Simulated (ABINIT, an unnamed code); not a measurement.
**RbPbCl3 (Pm-3m): G0W0 with ABINIT, start to end**

Aim: the G0W0 gap of RbPbCl3 (Pm-3m) on LDA, step by step.

Calculated with ABINIT 10.8.3; LDA and many-body steps on it, plane waves.

### 1. The structure

Symmetry: Pm-3m, No. 221, cubic system. Conventional cell: a = 5.723 Å, b = 5.723 Å, c = 5.723 Å, α = 90.00°, β = 90.00°, γ = 90.00°. Nearest to Rb lie 12 Cl at 4.05 Å. Nearest to Pb lie 6 Cl at 2.86 Å. Nearest to Cl lie 2 Pb at 2.86 Å and 4 Rb at 4.05 Å. Farther neighbours and most contacts between anions are not listed.

Coordinates:

```cif
data_structure
_symmetry_space_group_name_H-M 'Pm-3m'
_symmetry_Int_Tables_number 221
_cell_length_a 5.7231
_cell_length_b 5.7231
_cell_length_c 5.7231
_cell_angle_alpha 90.000
_cell_angle_beta 90.000
_cell_angle_gamma 90.000
_cell_volume 187.45
loop_
_atom_site_label
_atom_site_type_symbol
_atom_site_symmetry_multiplicity
_atom_site_Wyckoff_symbol
_atom_site_fract_x
_atom_site_fract_y
_atom_site_fract_z
_atom_site_occupancy
Rb1 Rb 1 b 0.50000 0.50000 0.50000 1
Pb1 Pb 1 a 0.00000 0.00000 0.00000 1
Cl1 Cl 3 d 0.50000 0.00000 0.00000 1
```

The cell and positions are those that the Materials Project relaxed with its own functionals (PBE, PBE+U or r2SCAN), kept fixed. Spin-orbit coupling is left out unless a step names it.

### 2. Ground state

This step: ABINIT 10.8.3; DFT, LDA, plane waves, norm-conserving pseudopotentials.

The ground-state density comes first.

The input, run.abi:

```
acell 3*1.0 Angstrom
rprim 
  5.723076000000 0.000000000000 0.000000000000
  0.000000000000 5.723076000000 0.000000000000
  0.000000000000 0.000000000000 5.723076000000
ntypat 3
znucl 37 82 17
natom 5
typat 1 2 3 3 3
xred 
  0.500000000000 0.500000000000 0.500000000000
  -0.000000000000 -0.000000000000 -0.000000000000
  0.500000000000 -0.000000000000 -0.000000000000
  -0.000000000000 0.500000000000 -0.000000000000
  -0.000000000000 -0.000000000000 0.500000000000
pp_dirpath "pseudos"
pseudos "Rb.upf, Pb.upf, Cl.upf"
ecut 32
ngkpt 4 4 4
nshiftk 1
shiftk 0 0 0
kptopt 1
chksymbreak 0
nband 32
occopt 1
tolvrs 1e-10
nstep 60
prtwf 0
optforces 0
optstress 0
indata_prefix "in"
outdata_prefix "out"
tmpdata_prefix "tmp"
```

The run is started by

```bash
$ OMP_NUM_THREADS=1 mpirun -n 4 abinit run.abi > log
```

Numbers of over 12 decimals in the logs are rounded to 6 here.

The program printed:

```text
.Version 10.8.3 of ABINIT. v10.8.2 released Aug 2026.

 Symmetries : space group Pm -3 m (#221); Bravais cP (primitive cubic)
================================================================================
 Values of the parameters that define the memory need of the present run
     intxc =       0    ionmov =       0      iscf =       7    lmnmax =       6
     lnmax =       6     mgfft =      60  mpssoang =       3    mqgrid =    3001
     natom =       5  nloc_mem =       1    nspden =       1   nspinor =       1
    nsppol =       1      nsym =      48    n1xccc =    2501    ntypat =       3
    occopt =       1   xclevel =       1
-    mband =          32        mffmem =           1         mkmem =           3
       mpw =       10964          nfft =      216000          nkpt =          10
================================================================================
  Rough estimation (10% accuracy) of disk space for files :
================================================================================

--------------------------------------------------------------------------------
------------- Echo of variables that govern the present computation ------------
--------------------------------------------------------------------------------
 -outvars: echo values of preprocessed input variables --------
            acell      1.8897261259E+00  1.8897261259E+00  1.8897261259E+00 Bohr

      chksymbreak           0
             ecut      3.20000000E+01 Hartree
-          fftalg         312

              ixc       -1012
              kpt      0.00000000E+00  0.00000000E+00  0.00000000E+00
                       2.50000000E-01  0.00000000E+00  0.00000000E+00
                       5.00000000E-01  0.00000000E+00  0.00000000E+00
                       2.50000000E-01  2.50000000E-01  0.00000000E+00
                       5.00000000E-01  2.50000000E-01  0.00000000E+00
                       5.00000000E-01  5.00000000E-01  0.00000000E+00
                       2.50000000E-01  2.50000000E-01  2.50000000E-01
                       5.00000000E-01  2.50000000E-01  2.50000000E-01
                       5.00000000E-01  5.00000000E-01  2.50000000E-01
                       5.00000000E-01  5.00000000E-01  5.00000000E-01
         kptrlatt        4    0    0      0    4    0      0    0    4
          kptrlen      4.32601850E+01
P           mkmem           3
            natom           5
            nband          32
            ngfft          60      60      60
             nkpt          10
            nstep          60
             nsym          48
           ntypat           3
              occ      2.000000  2.000000  2.000000  2.000000  2.000000  2.000000
                       2.000000  2.000000  2.000000  2.000000  2.000000  2.000000
                       2.000000  2.000000  2.000000  2.000000  2.000000  2.000000
                       2.000000  2.000000  2.000000  2.000000  2.000000  2.000000
                       2.000000  2.000000  0.000000  0.000000  0.000000  0.000000
                       0.000000  0.000000
        optforces           0
        optstress           0
            prtwf           0
            rprim      5.7230760000E+00  0.0000000000E+00  0.0000000000E+00
                       0.0000000000E+00  5.7230760000E+00  0.0000000000E+00
[...]
spgroup         221

           tolvrs      1.00000000E-10

             xred      5.0000000000E-01  5.0000000000E-01  5.0000000000E-01
[...]
znucl       37.00000   82.00000   17.00000

================================================================================

 chkinp: Checking input parameters for consistency.

================================================================================
== DATASET  1 ==================================================================
-   mpi_nproc: 4, omp_nthreads: 1 (-1 if OMP is not activated)

--- !DatasetInfo
iteration_state: {dtset: 1, }
dimensions: {natom: 5, nkpt: 10, mband: 32, nsppol: 1, nspinor: 1, nspden: 1, mpw: 10964, }
cutoff_energies: {ecut:  32.0, pawecutdg:  -1.0, }
electrons: {nelect:   5.20000000E+01, charge:   0.00000000E+00, occopt:   1.00000000E+00, tsmear:   1.00000000E-02, }

 Real(R)+Recip(G) space primitive vectors, cartesian coordinates (Bohr,Bohr^-1):
 R(1)= 10.8150462  0.0000000  0.0000000  G(1)=  0.0924638  0.0000000  0.0000000
 R(2)=  0.0000000 10.8150462  0.0000000  G(2)=  0.0000000  0.0924638  0.0000000
 R(3)=  0.0000000  0.0000000 10.8150462  G(3)=  0.0000000  0.0000000  0.0924638
 Unit cell volume ucvol=  1.2649843E+03 bohr^3
 Angles (23,13,12)=  9.00000000E+01  9.00000000E+01  9.00000000E+01 degrees

 getcut: wavevector=  0.0000  0.0000  0.0000  ngfft=  60  60  60
         ecut(hartree)=     32.000   => boxcut(ratio)=   2.17863

--- Pseudopotential description ------------------------------------------------
- Rb Generated using ONCVPSP code by D. R. Hamann
- 37.00000   9.00000  180309                  znucl, zion, pspdat
12 -1012 2 -1 2226                            pspcod,pspxc,lmax,lloc,mmax
     nproj     2     2     2
  pspatm : epsatm=   34.43095479
         --- l  ekb(1:nproj) -->
[...]
pspatm: atomic psp has been read  and splines computed

- Pb Generated using ONCVPSP code by D. R. Hamann
- 82.00000  22.00000  180309                  znucl, zion, pspdat
12 -1012 2 -1 1638                            pspcod,pspxc,lmax,lloc,mmax
     nproj     2     2     2
  pspatm : epsatm=   27.30978712
         --- l  ekb(1:nproj) -->
[...]
pspatm: atomic psp has been read  and splines computed

- Cl Generated using ONCVPSP code by D. R. Hamann
- 17.00000   7.00000  180309                  znucl, zion, pspdat
12 -1012 2 -1 1016                            pspcod,pspxc,lmax,lloc,mmax
     nproj     2     2     2
  pspatm : epsatm=    8.88507506
         --- l  ekb(1:nproj) -->
[...]
pspatm: atomic psp has been read  and splines computed

   4.59659029E+03                                ecore*ucvol(ha*bohr**3)
--------------------------------------------------------------------------------

_setup2: Arith. and geom. avg. npw (full set) are   10932.422   10932.378

================================================================================

--- !BeginCycle
iteration_state: {dtset: 1, }
solver: {iscf: 7, nstep: 60, nline: 4, wfoptalg: 0, }
tolerances: {tolvrs: 1.00E-10, }

     iter   Etot(hartree)      deltaE(h)  residm     vres2
 ETOT  1  -285.49169392567    -2.855E+02 2.683E-01 3.737E+02
 ETOT  2  -286.25519710512    -7.635E-01 2.056E-02 6.142E+01
 ETOT  3  -286.26649324980    -1.130E-02 2.429E-03 1.411E+01
 ETOT  4  -286.26681650752    -3.233E-04 1.280E-03 3.519E+00
 ETOT  5  -286.26686474079    -4.823E-05 5.210E-04 6.636E-01
 ETOT  6  -286.26687851696    -1.378E-05 2.188E-04 3.967E-02
 ETOT  7  -286.26687948543    -9.685E-07 1.857E-04 3.145E-03
 ETOT  8  -286.26687958430    -9.888E-08 7.672E-05 1.762E-04
 ETOT  9  -286.26687960840    -2.410E-08 7.019E-05 3.000E-05
 ETOT 10  -286.26687961056    -2.163E-09 5.137E-05 4.621E-08
 ETOT 11  -286.26687961058    -1.722E-11 5.264E-05 1.561E-09
 ETOT 12  -286.26687961054     3.837E-11 5.613E-05 5.718E-11

 At SCF step   12       vres2   =  5.72E-11 < tolvrs=  1.00E-10 =>converged.

--- !ResultsGS
iteration_state: {dtset: 1, }
comment   : Summary of ground state results
lattice_vectors:
- [ 10.8150462,   0.0000000,   0.0000000, ]
- [  0.0000000,  10.8150462,   0.0000000, ]
- [  0.0000000,   0.0000000,  10.8150462, ]
lattice_lengths: [  10.81505,   10.81505,   10.81505, ]
lattice_angles: [ 90.000,  90.000,  90.000, ] # degrees, (23, 13, 12)
lattice_volume:   1.2649843E+03
convergence: {deltae:  3.837E-11, res2:  5.718E-11, residm:  5.613E-05, diffor:  0.000E+00, }
etotal    :  -2.86266880E+02
entropy   :   0.00000000E+00
fermie    :   3.22979530E-02
cartesian_stress_tensor: null
pressure_GPa: null
xred      :
- [  5.0000E-01,   5.0000E-01,   5.0000E-01, Rb]
- [ -0.0000E+00,  -0.0000E+00,  -0.0000E+00, Pb]
- [  5.0000E-01,   0.0000E+00,   0.0000E+00, Cl]
- [  0.0000E+00,   5.0000E-01,   0.0000E+00, Cl]
- [  0.0000E+00,   0.0000E+00,   5.0000E-01, Cl]
cartesian_forces: null
force_length_stats: {min: null, max: null, mean: null, }

 Integrated electronic density in atomic spheres:
 ------------------------------------------------
 Atom  Sphere_radius  Integrated_density
[...]
================================================================================

 ----iterations are completed or convergence reached----

 Mean square residual over all n,k,spin=   43.048E-08; max=  56.128E-06
 reduced coordinates (array xred) for    5 atoms
       0.500000000000      0.500000000000      0.500000000000
      -0.000000000000     -0.000000000000     -0.000000000000
       0.500000000000      0.000000000000      0.000000000000
       0.000000000000      0.500000000000      0.000000000000
       0.000000000000      0.000000000000      0.500000000000
 rms dE/dt=  0.0000E+00; max dE/dt=  0.0000E+00; dE/dt below (all hartree)
    1       0.000000000000      0.000000000000      0.000000000000
    2       0.000000000000      0.000000000000      0.000000000000
    3       0.000000000000      0.000000000000      0.000000000000
    4       0.000000000000      0.000000000000      0.000000000000
    5       0.000000000000      0.000000000000      0.000000000000

 cartesian coordinates (angstrom) at end:
    1      2.861538     2.861538     2.861538
    2     -0.000000    -0.000000    -0.000000
    3      2.861538     0.000000     0.000000
    4      0.000000     2.861538     0.000000
    5      0.000000     0.000000     2.861538
 length scales=  1.889726125908  1.889726125908  1.889726125908 bohr
              =  1.000000000000  1.000000000000  1.000000000000 angstroms
 prteigrs : about to open file out_EIG
 Fermi (or HOMO) energy (hartree) =   0.03230   Average Vxc (hartree)=  -0.29209
 Eigenvalues (hartree) for nkpt=  10  k points:
 kpt#   1, nband= 32, wtk=  0.01563, kpt=  0.0000  0.0000  0.0000 (reduced coord)
  -5.08908   -2.94132   -2.94132   -2.94132   -0.94331   -0.57224   -0.57224   -0.56583
  -0.56583   -0.56583   -0.49967   -0.47291   -0.47291   -0.35668   -0.35668   -0.35668
  -0.21046   -0.11887   -0.11887   -0.11887   -0.04451   -0.04451   -0.04451   -0.04333
  -0.04333   -0.04333    0.13735    0.21451    0.21451    0.24626    0.24629    0.24802
 prteigrs : prtvol=0 or 1, do not print more k-points.

--- !EnergyTerms
iteration_state     : {dtset: 1, }
comment             : Components of total free energy in Hartree
kinetic             :  8.26925894825426E+01
hartree             :  1.04031543657451E+02
xc                  : -5.40317147354628E+01
Ewald energy        : -1.30273061554116E+02
psp_core            :  3.63371325885827E+00
local_psp           : -3.11377915699474E+02
non_local_psp       :  1.90579659796607E+01
total_energy        : -2.86266879610541E+02
total_energy_eV     : -7.78971863051416E+03
band_energy         : -4.19668690028107E+01

== END DATASET(S) ==============================================================
================================================================================

 -outvars: echo values of variables after computation  --------
           etotal     -2.8626687961E+02
            nband          32
             nkpt          10
          spgroup         221
 [... the other variables as echoed above ...]

 Calculation completed.
```

Run time: 57 s. Hardware: 4 MPI ranks of Intel Xeon Platinum 8488C (Sapphire Rapids), shared host; peak memory 0.53 GiB.

This step gave:

```
total energy               : -7789.7186 eV
gap                        : 2.011 eV
k of the valence top       : 0.5, 0.5, 0.5
k of the conduction bottom : 0.5, 0.5, 0.5
least direct gap           : 2.011 eV
```

The gap is direct, at (0.500, 0.500, 0.500).

### 3. Empty states on the mesh, 2×2×2 mesh, 127 bands

The sums over transitions need many empty states on a uniform mesh; this step solves for them.

run.abi, as its differences from that of step 2:

```diff
@@ -18,3 +18,3 @@
 ecut 32
-ngkpt 4 4 4
+ngkpt 2 2 2
 nshiftk 1
@@ -23,9 +23,10 @@
 chksymbreak 0
-nband 32
-occopt 1
-tolvrs 1e-10
+iscf -2
+irdden 1
+istwfk *1
+nband 127
+nbdbuf 10
+tolwfr 1e-09
 nstep 60
-prtwf 0
-optforces 0
-optstress 0
+prtvol 0
 indata_prefix "in"
```

The program printed:

```text
.Version 10.8.3 of ABINIT. v10.8.2 released Aug 2026.

 Symmetries : space group Pm -3 m (#221); Bravais cP (primitive cubic)
[... echo of the input left out ...]
== DATASET  1 ==================================================================
-   mpi_nproc: 4, omp_nthreads: 1 (-1 if OMP is not activated)

--- !DatasetInfo
iteration_state: {dtset: 1, }
dimensions: {natom: 5, nkpt: 4, mband: 127, nsppol: 1, nspinor: 1, nspden: 1, mpw: 11056, }
cutoff_energies: {ecut:  32.0, pawecutdg:  -1.0, }
electrons: {nelect:   5.20000000E+01, charge:   0.00000000E+00, occopt:   1.00000000E+00, tsmear:   1.00000000E-02, }

 Real(R)+Recip(G) space primitive vectors, cartesian coordinates (Bohr,Bohr^-1):
 R(1)= 10.8150462  0.0000000  0.0000000  G(1)=  0.0924638  0.0000000  0.0000000
 R(2)=  0.0000000 10.8150462  0.0000000  G(2)=  0.0000000  0.0924638  0.0000000
 R(3)=  0.0000000  0.0000000 10.8150462  G(3)=  0.0000000  0.0000000  0.0924638
 Unit cell volume ucvol=  1.2649843E+03 bohr^3
 Angles (23,13,12)=  9.00000000E+01  9.00000000E+01  9.00000000E+01 degrees

 getcut: wavevector=  0.0000  0.0000  0.0000  ngfft=  60  60  60
         ecut(hartree)=     32.000   => boxcut(ratio)=   2.17863

--- Pseudopotential description ------------------------------------------------
- Rb Generated using ONCVPSP code by D. R. Hamann
- 37.00000   9.00000  180309                  znucl, zion, pspdat
12 -1012 2 -1 2226                            pspcod,pspxc,lmax,lloc,mmax
     nproj     2     2     2
  pspatm : epsatm=   34.43095479
         --- l  ekb(1:nproj) -->
             0    9.016699   -0.508289
             1    3.217695   -0.387021
             2    1.152608   -1.054299
 pspatm: atomic psp has been read  and splines computed

- Pb Generated using ONCVPSP code by D. R. Hamann
- 82.00000  22.00000  180309                  znucl, zion, pspdat
12 -1012 2 -1 1638                            pspcod,pspxc,lmax,lloc,mmax
     nproj     2     2     2
  pspatm : epsatm=   27.30978712
         --- l  ekb(1:nproj) -->
[...]
pspatm: atomic psp has been read  and splines computed

- Cl Generated using ONCVPSP code by D. R. Hamann
- 17.00000   7.00000  180309                  znucl, zion, pspdat
12 -1012 2 -1 1016                            pspcod,pspxc,lmax,lloc,mmax
     nproj     2     2     2
  pspatm : epsatm=    8.88507506
         --- l  ekb(1:nproj) -->
[...]
pspatm: atomic psp has been read  and splines computed

--------------------------------------------------------------------------------

================================================================================
 prteigrs : about to open file out_EIG
 Non-SCF case, kpt    1 (  0.00000  0.00000  0.00000), residuals and eigenvalues=
  4.76E-10  2.96E-10  3.06E-10  3.22E-10  5.45E-10  2.61E-10  3.80E-10  1.81E-10
  4.25E-10  7.48E-10  3.40E-10  1.85E-10  4.63E-10  3.91E-10  6.07E-10  8.47E-10
  3.95E-10  3.30E-10  3.28E-10  5.39E-10  2.33E-10  3.47E-10  6.62E-10  2.86E-10
[...]
1.61E-09  4.33E-08  4.46E-07  2.45E-06  7.33E-07  2.05E-06  3.01E-06
 -5.0891E+00 -2.9413E+00 -2.9413E+00 -2.9413E+00 -9.4331E-01 -5.7224E-01
 -5.7224E-01 -5.6583E-01 -5.6583E-01 -5.6583E-01 -4.9967E-01 -4.7291E-01
 -4.7291E-01 -3.5668E-01 -3.5668E-01 -3.5668E-01 -2.1046E-01 -1.1887E-01
[...]
1.1865E+00  1.2206E+00  1.2206E+00  1.2457E+00  1.2457E+00  1.2457E+00
  1.2503E+00  1.3011E+00  1.3011E+00  1.3011E+00  1.3122E+00  1.3122E+00
  1.3122E+00
 prteigrs : prtvol=0 or 1, do not print more k-points.

--- !ResultsGS
iteration_state: {dtset: 1, }
comment   : Summary of ground state results
lattice_vectors:
- [ 10.8150462,   0.0000000,   0.0000000, ]
- [  0.0000000,  10.8150462,   0.0000000, ]
- [  0.0000000,   0.0000000,  10.8150462, ]
lattice_lengths: [  10.81505,   10.81505,   10.81505, ]
lattice_angles: [ 90.000,  90.000,  90.000, ] # degrees, (23, 13, 12)
lattice_volume:   1.2649843E+03
convergence: {deltae:  0.000E+00, res2:  0.000E+00, residm:  9.980E-10, diffor:  0.000E+00, }
etotal    :  -2.86266880E+02
entropy   :   0.00000000E+00
fermie    :   3.22979530E-02
cartesian_stress_tensor: null
pressure_GPa: null
xred      :
- [  5.0000E-01,   5.0000E-01,   5.0000E-01, Rb]
- [ -0.0000E+00,  -0.0000E+00,  -0.0000E+00, Pb]
- [  5.0000E-01,   0.0000E+00,   0.0000E+00, Cl]
- [  0.0000E+00,   5.0000E-01,   0.0000E+00, Cl]
- [  0.0000E+00,   0.0000E+00,   5.0000E-01, Cl]
cartesian_forces: null
force_length_stats: {min: null, max: null, mean: null, }

 Integrated electronic density in atomic spheres:
 ------------------------------------------------
 Atom  Sphere_radius  Integrated_density
[...]
================================================================================

 ----iterations are completed or convergence reached----

 Mean square residual over all n,k,spin=   54.884E-11; max=  99.797E-11
 reduced coordinates (array xred) for    5 atoms
[...]
0.000000000000      0.500000000000      0.000000000000
       0.000000000000      0.000000000000      0.500000000000

 cartesian coordinates (angstrom) at end:
    1      2.861538     2.861538     2.861538
    2     -0.000000    -0.000000    -0.000000
    3      2.861538     0.000000     0.000000
    4      0.000000     2.861538     0.000000
    5      0.000000     0.000000     2.861538
 length scales=  1.889726125908  1.889726125908  1.889726125908 bohr
              =  1.000000000000  1.000000000000  1.000000000000 angstroms
 prteigrs : about to open file out_EIG
 Eigenvalues (hartree) for nkpt=   4  k points:
 kpt#   1, nband=127, wtk=  0.12500, kpt=  0.0000  0.0000  0.0000 (reduced coord)
[...]
1.10304    1.11611    1.11611    1.11611    1.13671    1.13671    1.13671    1.13990
   1.14596    1.14596    1.18648    1.22065    1.22065    1.24569    1.24569    1.24569
   1.25025    1.30112    1.30112    1.30113    1.31220    1.31220    1.31220
 prteigrs : prtvol=0 or 1, do not print more k-points.

== END DATASET(S) ==============================================================
================================================================================

 -outvars: echo values of variables after computation  --------
            nband         127
             nkpt           4
          spgroup         221
 [... the other variables as echoed above ...]

 Calculation completed.
```

Wall time 70 s (4 MPI ranks); peak memory 0.52 GiB; 4.7 min of CPU time.

Numbers from this step:

```
gap                                                           : 2.011 eV
k of the valence top                                          : 0.5, 0.5, 0.5
k of the conduction bottom                                    : 0.5, 0.5, 0.5
least direct gap                                              : 2.011 eV
k points computed                                             : 4
lowest point of the top converged band, above the valence top : 29.98 eV
```

On this mesh the gap is 2.011 eV.

[end of part 1 of 2]

[Paths, hosts, dates, memory and timing lines, banners, echoed tables and standing remarks are left out of the program output.]

[Logs are printed without paths, hosts, clocks, repeated set-up lines and the standing remarks that a program may print on its own settings, such as how far it seeks lower states.]

[Runs of the session that timed out or met a known fault of the program may be left out.]

[Hosts, paths, dates, database ids (printed as entryN), source tags and the programs' standing remarks are cut or masked in the printed files.]

[G0W0 gaps are taken among the corrected bands and points alone; a level outside them can change the order at an edge.]

[Where the unnamed code stands beside ABINIT at settings called matched, ABINIT's density can come from a denser mesh and the files from another edition; pairs whose starting gaps differed by over 0.03 eV were left out, so agreement reads better than it is.]
